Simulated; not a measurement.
# ScPt3: unfolded bands

Wanted: the spectral function A(k,E) of ScPt3 along the parent's path. Spin–orbit coupling is left out of the bands unless a step names it.

Main program and level: unnamed code; DFT, LDA, plane-wave PAW, default files, scalar-relativistic.

## Step 1: Set-up

The structure is cubic, space group Pm-3m (No. 221). Conventional cell: a = 3.958 Å, b = 3.958 Å, c = 3.958 Å, α = 90.00°, β = 90.00°, γ = 90.00°. Pt has 8 Pt at 2.80 Å and 4 Sc at 2.80 Å nearest. Sc has 12 Pt at 2.80 Å nearest. Farther neighbours are not listed.

## Step 2: Effective bands

The supercell folds the bands of 4 small cells together. Projecting each state on the small cell's wave vectors undoes that and gives the initial-state part of what angle-resolved photoemission maps, without matrix elements.

input.yaml

```yaml
crystal:
  lattice:
    - [3.958, 0.0, 0.0]
    - [0.0, 3.958, 0.0]
    - [0.0, 0.0, 3.958]
  atoms:
    - { symbol: Pt, position: [0.5, 0.5, 0.0] }
    - { symbol: Pt, position: [0.5, 0.0, 0.5] }
    - { symbol: Pt, position: [0.0, 0.5, 0.5] }
    - { symbol: Sc, position: [0.0, 0.0, 0.0] }
kpoints:
  mp_grid: { grid: [8, 8, 8] }
  band_path:
    path:
      - [[0.0, 0.0, 0.0], [0.0, 0.5, 0.0], [0.5, 0.5, 0.0], [0.0, 0.0, 0.0], [0.5, 0.5, 0.5], [0.0, 0.5, 0.0]]
      - [[0.5, 0.5, 0.5], [0.5, 0.5, 0.0]]
    npoints: 8
scf:
  occupations: { method: fermi_dirac, width: 0.05 }
  n_extra_bands: 10
hamiltonian:
  xc: lda
  pseudopotentials: { kind: paw }
output:
  forces: true
  stress: true
  dos:
    projected: true
    de: 0.05
    e_range: [-30, 12]
    nscf_kmesh: { grid: [12, 12, 12] }
  fatbands: true
  eigenstates:
    kpoints:
      - [0.0, 0.0, 0.0]
      - [0.0, 0.08333333, 0.0]
      - [0.0, 0.16666667, 0.0]
      - [0.0, 0.25, 0.0]
      - [0.0, 0.33333333, 0.0]
      - [0.0, 0.41666667, 0.0]
      # [... 44 more points ...]
      - [0.16666667, 0.0, 0.0]
      - [0.08333333, 0.0, 0.0]
    e_range: [-9.0, 4.0]
    unfold: { supercell_matrix: [[-1, 1, 1], [1, -1, 1], [1, 1, -1]] }
```

On the command line:

```console
> dft run input.yaml --threads 2 --pin off --max-ram 6144MiB --backend cpu --events-out ev --progress --plain --runs-dir out
```

Numbers of over 12 decimals in the logs are rounded to 6 here.

Log:

```text
scf.n_extra_bands = 10 over 33 filled bands (N_el = 65.0): the run solves 43 bands
Engine: dft, aarch64-unknown-linux-gnu
Pseudopotentials: kind: paw
Pseudopotential: Pt, paw, valence charge 18, recommended cutoff 420 eV (normal), Pt.paw
Pseudopotential: Sc, paw, valence charge 11, recommended cutoff 420 eV (normal), Sc.paw
Functional definition: SPW92
  exchange = slater_x
  correlation = pw_c
Crystal: 4 atoms, lattice volume = 62.005 Å³
Basis set: ecut = 420 eV, 1213 PW (Γ)
Bands: 43, of which v1, the nominal top of the filled ones, is band 33 counted from 1 (32 counted from 0)
Symmetry: 48 space group operations
Space group: Pm-3m (ITA 221), of the structure as read, at distance tolerance 4.0e-5 Å
k-points: 35 of 512
Non-local potential: Pt, projectors of the file, l = 0: 3, l = 1: 2, l = 2: 2, l = 3: 1
Non-local potential: Sc, projectors of the file, l = 0: 3, l = 1: 2, l = 2: 3, l = 3: 1
PAW form: soft (Blöchl's): semilocal exchange-correlation on the pseudo side does not see the compensation charge
PAW frozen core: Pt, regenerated for the run's functional, and the local potential with it (the file was generated under x = pbe(κ = 0.804, μ = 0.219515), c = pbe(β = 0.066725))
PAW frozen core: Sc, regenerated for the run's functional, and the local potential with it (the file was generated under x = pbe(κ = 0.804, μ = 0.219515), c = pbe(β = 0.066725))
PAW one-centre angular grid: Pt, 590 points (default); XC on 64 Gauss nodes
PAW one-centre angular grid: Sc, 590 points (default); XC on 64 Gauss nodes
Initial density: superposition of atomic densities (neutral atoms: chi_scale 0, normalization atom), corrected by the library's trained network
Initial wavefunctions: pseudopotential atomic-orbital guess
Functional: x = slater, c = lda
SCF iter   1: F=—  HF=-38828.353330 eV  |F-HF|=—  |Δ(HF+E_count)|=         —  Δρ=9.46e-3  dr2=7.10e-2  ethr=1.77e-3  ⟨swp⟩=5.7  Hψ=5105  notcnv=0  defer=16
preconditioner: auto → Kerker (q_TF=auto, 2.750 Å⁻¹)  [metal: Δε(μ)=0.065 eV  Ē_g=12.075 eV  σ=0.050 eV  W_gap=0.30  n_scr=26 (ndim 8)  ℏωp=29.4 eV  f_vac=0.000  D(μ)=3.46/eV (n_scr^D=32)]
SCF iter   2: F=—  HF=-38828.346392 eV  |F-HF|=—  |Δ(HF+E_count)|=   6.94e-3  Δρ=4.84e-3  dr2=2.07e-2  ethr=1.09e-4  ⟨swp⟩=2.0  Hψ=1982  notcnv=0  defer=44
SCF iter   3: F=—  HF=-38828.343264 eV  |F-HF|=—  |Δ(HF+E_count)|=   3.13e-3  Δρ=8.16e-4  dr2=8.74e-4  ethr=3.18e-5  ⟨swp⟩=1.3  Hψ=1483  notcnv=0  defer=44
SCF iter   4: F=—  HF=-38828.343073 eV  |F-HF|=—  |Δ(HF+E_count)|=   1.90e-4  Δρ=2.05e-4  dr2=6.10e-5  ethr=1.34e-6  ⟨swp⟩=2.3  Hψ=1923  notcnv=0  defer=44
SCF iter   5: F=—  HF=-38828.343061 eV  |F-HF|=—  |Δ(HF+E_count)|=   1.22e-5  Δρ=3.79e-5  dr2=4.83e-7  ethr=9.38e-8  ⟨swp⟩=1.8  Hψ=1566  notcnv=0  defer=44
SCF iter   6: F=-38828.343061 eV  HF=-38828.343061 eV  |F-HF|=3.78e-8  |Δ(HF+E_count)|=   1.12e-7  Δρ=9.32e-6  dr2=6.39e-8  ethr=1.54e-10  ⟨swp⟩=8.1  Hψ=5757  notcnv=0
SCF 1 converged in 6 iterations: F = -38828.343061 eV  dr2 = 6.39e-8
  greatest PAW one-centre occupation: 1.000 electrons in one spin orbital (limit 2), on the Pt atom at site 2 (counted from 0), in its partial waves of l = 0
NSCF: frozen V_eff on 50 k-points
NSCF: frozen V_eff on 84 k-points
[...]
SCF converged after 6 iterations
Free energy (F): -38828.343061 eV
Harris-Foulkes:  -38828.343061 eV  (|F-HF|=3.78e-8)
Internal energy: -38828.313594 eV  (E = F + TS)
E sigma→0 (E₀):  -38828.328328 eV
Entropy (-TS):   -0.029467 eV (-7.367 meV/atom)
Fermi energy:    20.420098 eV
--- Per-component energies (eV) ---
  E_band       = -583.969079
  E_kinetic    = 2181.454689
  E_local      = -5422.575022  (includes V_loc(G=0)·N_el)
  E_nonlocal   = 702.665920
  E_hartree    = 1999.332796
  E_xc         = -888.686440
  E_vxc        = -1042.491828  (∫ρ·V_xc dr)
  E_paw        = -28442.218604  (= ΣΔE_a)
  E_vpaw       = -1001.672722  (= ΣTr[D̂ρ^β])
  E_aug_tail   = 0.000536  (compensation charges beyond the density's cutoff)
  E_ewald      = -8959.983999
  E_core_change = 1.696531  (= ΣΔE_core)
  E_smearing   = -0.029467  (= −TS)
  E_closure    = -0.000000  (closes the sum)
  Σ components = -38828.343061   (vs F -38828.343061, Δ=0.00e0)
--- Forces (eV/Å), atoms counted from 1 ---
  atom   1  Pt     0.00000000     0.00000000    -0.00000000
  atom   2  Pt     0.00000000    -0.00000000     0.00000000
  atom   3  Pt     0.00000000    -0.00000000    -0.00000000
  atom   4  Sc     0.00000000     0.00000000    -0.00000000
  max |Σ_I F_I| component: 8.69e-29 eV/Å
--- Stress (GPa, compression-positive) ---
       -6.141589      -0.000000       0.000000
       -0.000000      -6.141589       0.000000
        0.000000       0.000000      -6.141589
  P = ⅓ Tr σ = -6.1416 GPa (-61.416 kbar)
--- Band table (eV; the first three rows and the last of 35) ---
  k-point 0: bands = [... 29 lower, 20.9218, 20.9218, 20.9218, 22.8800, 22.8800, 22.8800, 23.7872, 23.7872, ... 6 higher]
  k-point 1: bands = [... 29 lower, 20.2258, 20.2708, 20.9223, 21.7418, 23.0844, 23.0844, 23.6996, 23.9528, ... 6 higher]
  k-point 2: bands = [... 29 lower, 19.4104, 19.8085, 19.9164, 20.9235, 22.8207, 22.8207, 23.4770, 23.7537, ... 6 higher]
  k-point 34: bands = [... 29 lower, 20.4824, 20.4824, 20.4824, 20.8554, 20.8554, 20.8554, 23.0670, 23.0670, ... 6 higher]
```

It took 10 s on 2 threads of Arm Neoverse V2, shared host; peak memory 0.38 GiB.

In the SCF lines HF is the Harris–Foulkes energy and dr2 the Hartree energy of the density residual, in eV; the loop may stop once dr2 is under the threshold and the program's other checks hold. Hψ counts applications of the Hamiltonian.

This step gave:

```
free energy                                    : -38828.3431 eV
energy at zero smearing                        : -38828.3283 eV
smearing term TS                               : 0.02947 eV
Fermi energy                                   : 20.42 eV
symmetry operations                            : 48
pressure                                       : -6.142 GPa
zero of energy                                 : Fermi level
share of occupied states in no projected shell : 0.0132 of the occupied states in the window
DOS at the Fermi level                         : 3.168 states/eV/cell
```

A(k,E), total over k along the path and E. Zero: Fermi level.

Ten even steps from '_' (0.01 eV⁻¹) to '@' (2.13 eV⁻¹), each cell a mean:
```
__..::----==::--::::--::..::....____::....::--....::::::::::
__......--====::....--==----::______..----::::::--..__..::==
____..==--..::______..::--..__________..--____::........____
__________________________________________......____________
__________::::..__________________________..::______..::::--
__________..++++..________________________::++..__......::++
________..++..--::::______....__________..::--..::..____--..
##==--------....::::..........==##**::____::..::..____..::..
::++::..==::____--::::::::..++++----##++----__::....__--::__
..::####++______::====----@@++......::++++--::::------::____
@@@@++==..______..::--==++++##@@@@@@@@%%@@++------::..::..__
####==::____________--::--::--######++::--::--==--....::____
__..----..________..::++--::--..____::==::--====--++++..____
______..__________::++##++::__________........::==####..____
____....________--==++==--::____________________====--++____
__..::--++::..::**++::......::______......____..--::--++==..
......--**%%%%%%==..__..--____........__......--..____::##%%
__________::==--________..::____________::----::________..==
______..__________________--__________..--::..______________
____::..____________________::________--____________________
____::______________________--______::..____________________
__--..________________________--__..--______________________
```
Columns: k along the path (Å⁻¹) from 0 to 7.12 (not evenly spaced); rows upwards: E (eV) from -8.68 to 3.15.

Electronic bands along the path, in eV, zero at the Fermi level; # counts the bands kept:

```tsv
point	#13	#14	#15	#16	#17	#18	#19	#20
Γ	0.04	0.52	0.52	0.52	2.48	2.48	2.48	3.38
halfway	-1.30	-0.99	-0.59	-0.49	0.52	2.42	2.42	3.07
X	-1.95	-1.95	-1.92	-0.76	0.52	1.75	1.75	2.75
halfway	-1.84	-1.82	-1.46	-1.11	-0.67	1.81	2.19	2.42
M	-2.37	-2.37	-1.63	-1.60	-1.09	1.98	1.98	2.35
halfway	-1.74	-1.48	-1.02	-0.30	-0.18	2.00	2.48	2.70
Γ	0.04	0.52	0.52	0.52	2.48	2.48	2.48	3.38
halfway	-2.10	-1.61	-1.61	0.00	0.20	2.14	2.14	2.53
R	-0.31	0.08	0.08	0.08	0.45	0.45	0.45	2.66
halfway	-2.05	-1.93	-1.92	-0.88	-0.17	1.95	2.25	2.40
X	-1.95	-1.95	-1.92	-0.76	0.52	1.75	1.75	2.75
jump to R	-0.31	0.08	0.08	0.08	0.45	0.45	0.45	2.66
halfway	-1.88	-1.83	-1.83	-0.58	-0.51	1.74	1.74	2.55
M	-2.37	-2.37	-1.63	-1.60	-1.09	1.98	1.98	2.35
```

Of the projections kept (Pt s, Pt d, Sc s, Sc d, not projected), the largest for each band there; the rest of the weight can lie on other orbitals:

```tsv
point	#13	#14	#15	#16	#17	#18	#19	#20
Γ	Pt d 1.00	Pt d 1.00	Pt d 1.00	Pt d 1.00	not projected 1.00	not projected 1.00	not projected 1.00	Sc d 0.70
X	Pt d 0.99	Pt d 0.99	Pt d 0.93	Pt d 1.00	Pt d 1.00	Sc d 0.85	Sc d 0.85	Sc d 0.78
M	Pt d 1.00	Pt d 1.00	Pt d 1.00	Pt d 1.00	Sc d 0.58	Pt d 0.51	Pt d 0.51	Sc d 0.88
Γ	Pt d 1.00	Pt d 1.00	Pt d 1.00	Pt d 1.00	not projected 1.00	not projected 1.00	not projected 1.00	Sc d 0.70
R	not projected 1.00	Pt d 1.00	Pt d 1.00	Pt d 1.00	not projected 1.00	not projected 1.00	not projected 1.00	Sc d 0.46
X	Pt d 0.99	Pt d 0.99	Pt d 0.93	Pt d 1.00	Pt d 1.00	Sc d 0.85	Sc d 0.85	Sc d 0.78
```

Peaks of A(k,E) at the labelled points: for each region the eleven nearest the zero at most, each over 6 % of that point's highest, and the highest may be left out; weight and spread sum the levels within three half widths or 0.3 eV, so near peaks share levels. Peaks of the spectral function, the first 40 of 43 rows:

```tsv
point	weight on	E (eV)	A (1/eV)	weight near the peak	rms spread of levels (eV)
Γ	total	-5.78	0.573	0.32	0.11
Γ	total	-2.74	5.161	2.43	0
Γ	total	-1	3.145	1.466	0
X	total	-6	2.056	1.883	0.195
X	total	-5.78	2.379	1.56	0.124
X	total	-2.74	0.422	0.19	0
X	total	-1	0.423	0.178	0
X	total	0.06	0.926	0.333	0
X	total	0.52	2.208	1	0
X	total	2.48	2.16	0.995	0
U	total	-5.4	1.891	1.028	0.077
U	total	-4.62	1.816	0.823	0.046
U	total	-3.48	0.47	0.189	0.038
U	total	-1.94	1.658	1.001	0.145
U	total	-1.02	0.991	0.414	0
U	total	-0.3	0.961	0.444	0.04
U	total	2	0.252	0.087	0
U	total	2.7	0.595	0.326	0.106
K	total	-5.4	1.891	1.028	0.077
K	total	-4.62	1.816	0.823	0.046
K	total	-3.48	0.47	0.189	0.038
K	total	-1.94	1.658	1.001	0.145
K	total	-1.02	0.991	0.414	0
K	total	-0.3	0.961	0.444	0.04
K	total	2	0.252	0.087	0
K	total	2.7	0.595	0.326	0.106
L	total	-6.52	1.624	0.75	0
L	total	-5.8	0.613	0.25	0
L	total	-3.7	1.654	0.75	0
L	total	-2.76	1.701	0.75	0
L	total	-2.12	1.18	0.5	0
L	total	-0.28	0.832	1	0.169
L	total	0.08	1.899	1.75	0.266
L	total	0.44	1.853	1.5	0.187
L	total	2.66	1.62	0.75	0
W	total	-5.24	1.133	0.494	0.001
W	total	-4.14	2.527	1.421	0.105
W	total	-3.56	1.894	0.819	0.025
W	total	-2.36	0.577	0.703	0.211
W	total	-1.92	1.145	0.504	0.003
```

The DOS has structure finer than the step of the table below, so its rows give means over 1 eV, whole bins alone (the curve runs from -28.9 to 6.62 eV). Peaks (eV: height): total -27.4: 60, -2.6: 9.12, 2.5: 11.0; Pt 5d -3.6: 7.62, -2.6: 8.05, -2.0: 7.07, -1.8: 8.17; Pt 6s -6.5: 0.997, -5.5: 1.29, 1.9: 2.35, 5.3: 0.718; Sc 3d 1.9: 3.40, 2.2: 3.60, 2.5: 7.18, 3.0: 2.83; Sc 4s -5.6: 0.464, -0.8: 0.328, 3.0: 0.114, 5.3: 0.477.

* holds the states left over by the projection beside any projected weight of its own, shared among the starred shells. The DOS by E, zero at the Fermi level; means over each step; 7 of 8 lines; values in states/eV/cell:

```tsv
E (eV)	total	Pt 5d	Pt 6s	Sc 3d	Sc 4s	Pt 6p*	Sc 4p*
-28	0	0	0	0	0	0	0
-27	6.00	0.0394	0.0405	0.00134	0.00123	0.00141	0
-26	0	0	0	0	0	0	0
-25	0	0	0	0	0	0	0
-24	0	0	0	0	0	0	0
-23	0	0	0	0	0	0	0
-22	0	0	0	0	0	0	0
-21	0	0	0	0	0	0	0
-20	0	0	0	0	0	0	0
-19	0	0	0	0	0	0	0
-18	0	0	0	0	0	0	0
-17	0	0	0	0	0	0	0
-16	0	0	0	0	0	0	0
-15	0	0	0	0	0	0	0
-14	0	0	0	0	0	0	0
-13	0	0	0	0	0	0	0
-12	0	0	0	0	0	0	0
-11	0	0	0	0	0	0	0
-10	0	0	0	0	0	0	0
-9	0.0813	0.00264	0.0579	5.1e-5	0.0200	3.6e-4	2.8e-4
-8	0.355	0.0234	0.255	0.00194	0.0688	0.00319	0.00300
-7	0.938	0.226	0.592	0.0278	0.0732	0.00881	0.0108
-6	2.76	1.79	0.627	0.212	0.106	0.0140	0.0113
-5	6.12	5.15	0.415	0.314	0.171	0.0382	0.0233
-4	5.28	4.76	0.162	0.216	0.0438	0.0626	0.0326
-3	5.94	5.17	0.299	0.304	0.0412	0.0873	0.0413
-2	6.57	5.81	0.204	0.408	0.0206	0.0922	0.0322
-1	3.47	2.67	0.154	0.315	0.180	0.110	0.0347
0	2.34	1.79	0.0884	0.212	0.133	0.0873	0.0282
1	0.223	0.0696	0.0314	0.0342	0.0148	0.0549	0.0184
2	4.68	1.24	0.623	2.41	0.0103	0.305	0.102
3	3.65	0.589	0.178	2.67	0.0403	0.131	0.0431
4	1.75	0.205	0.0801	1.27	0.0358	0.122	0.0405
5	1.68	0.125	0.248	0.708	0.161	0.326	0.109
6	1.56	0.0751	0.459	0.348	0.165	0.383	0.127
```

(Continued in part 2 of 2.)

[Logs are printed without paths, hosts, clocks, repeated set-up lines and the standing remarks that a program may print on its own settings, such as how far it seeks lower states.]

[Hosts, paths, dates, database ids (printed as entryN), source tags and the programs' standing remarks are cut or masked in the printed files.]

[Maps of the electrostatic potential energy from the program leave out the sawtooth potential of an applied field or a dipole correction, so their vacuum need not be flat; work functions include it.]
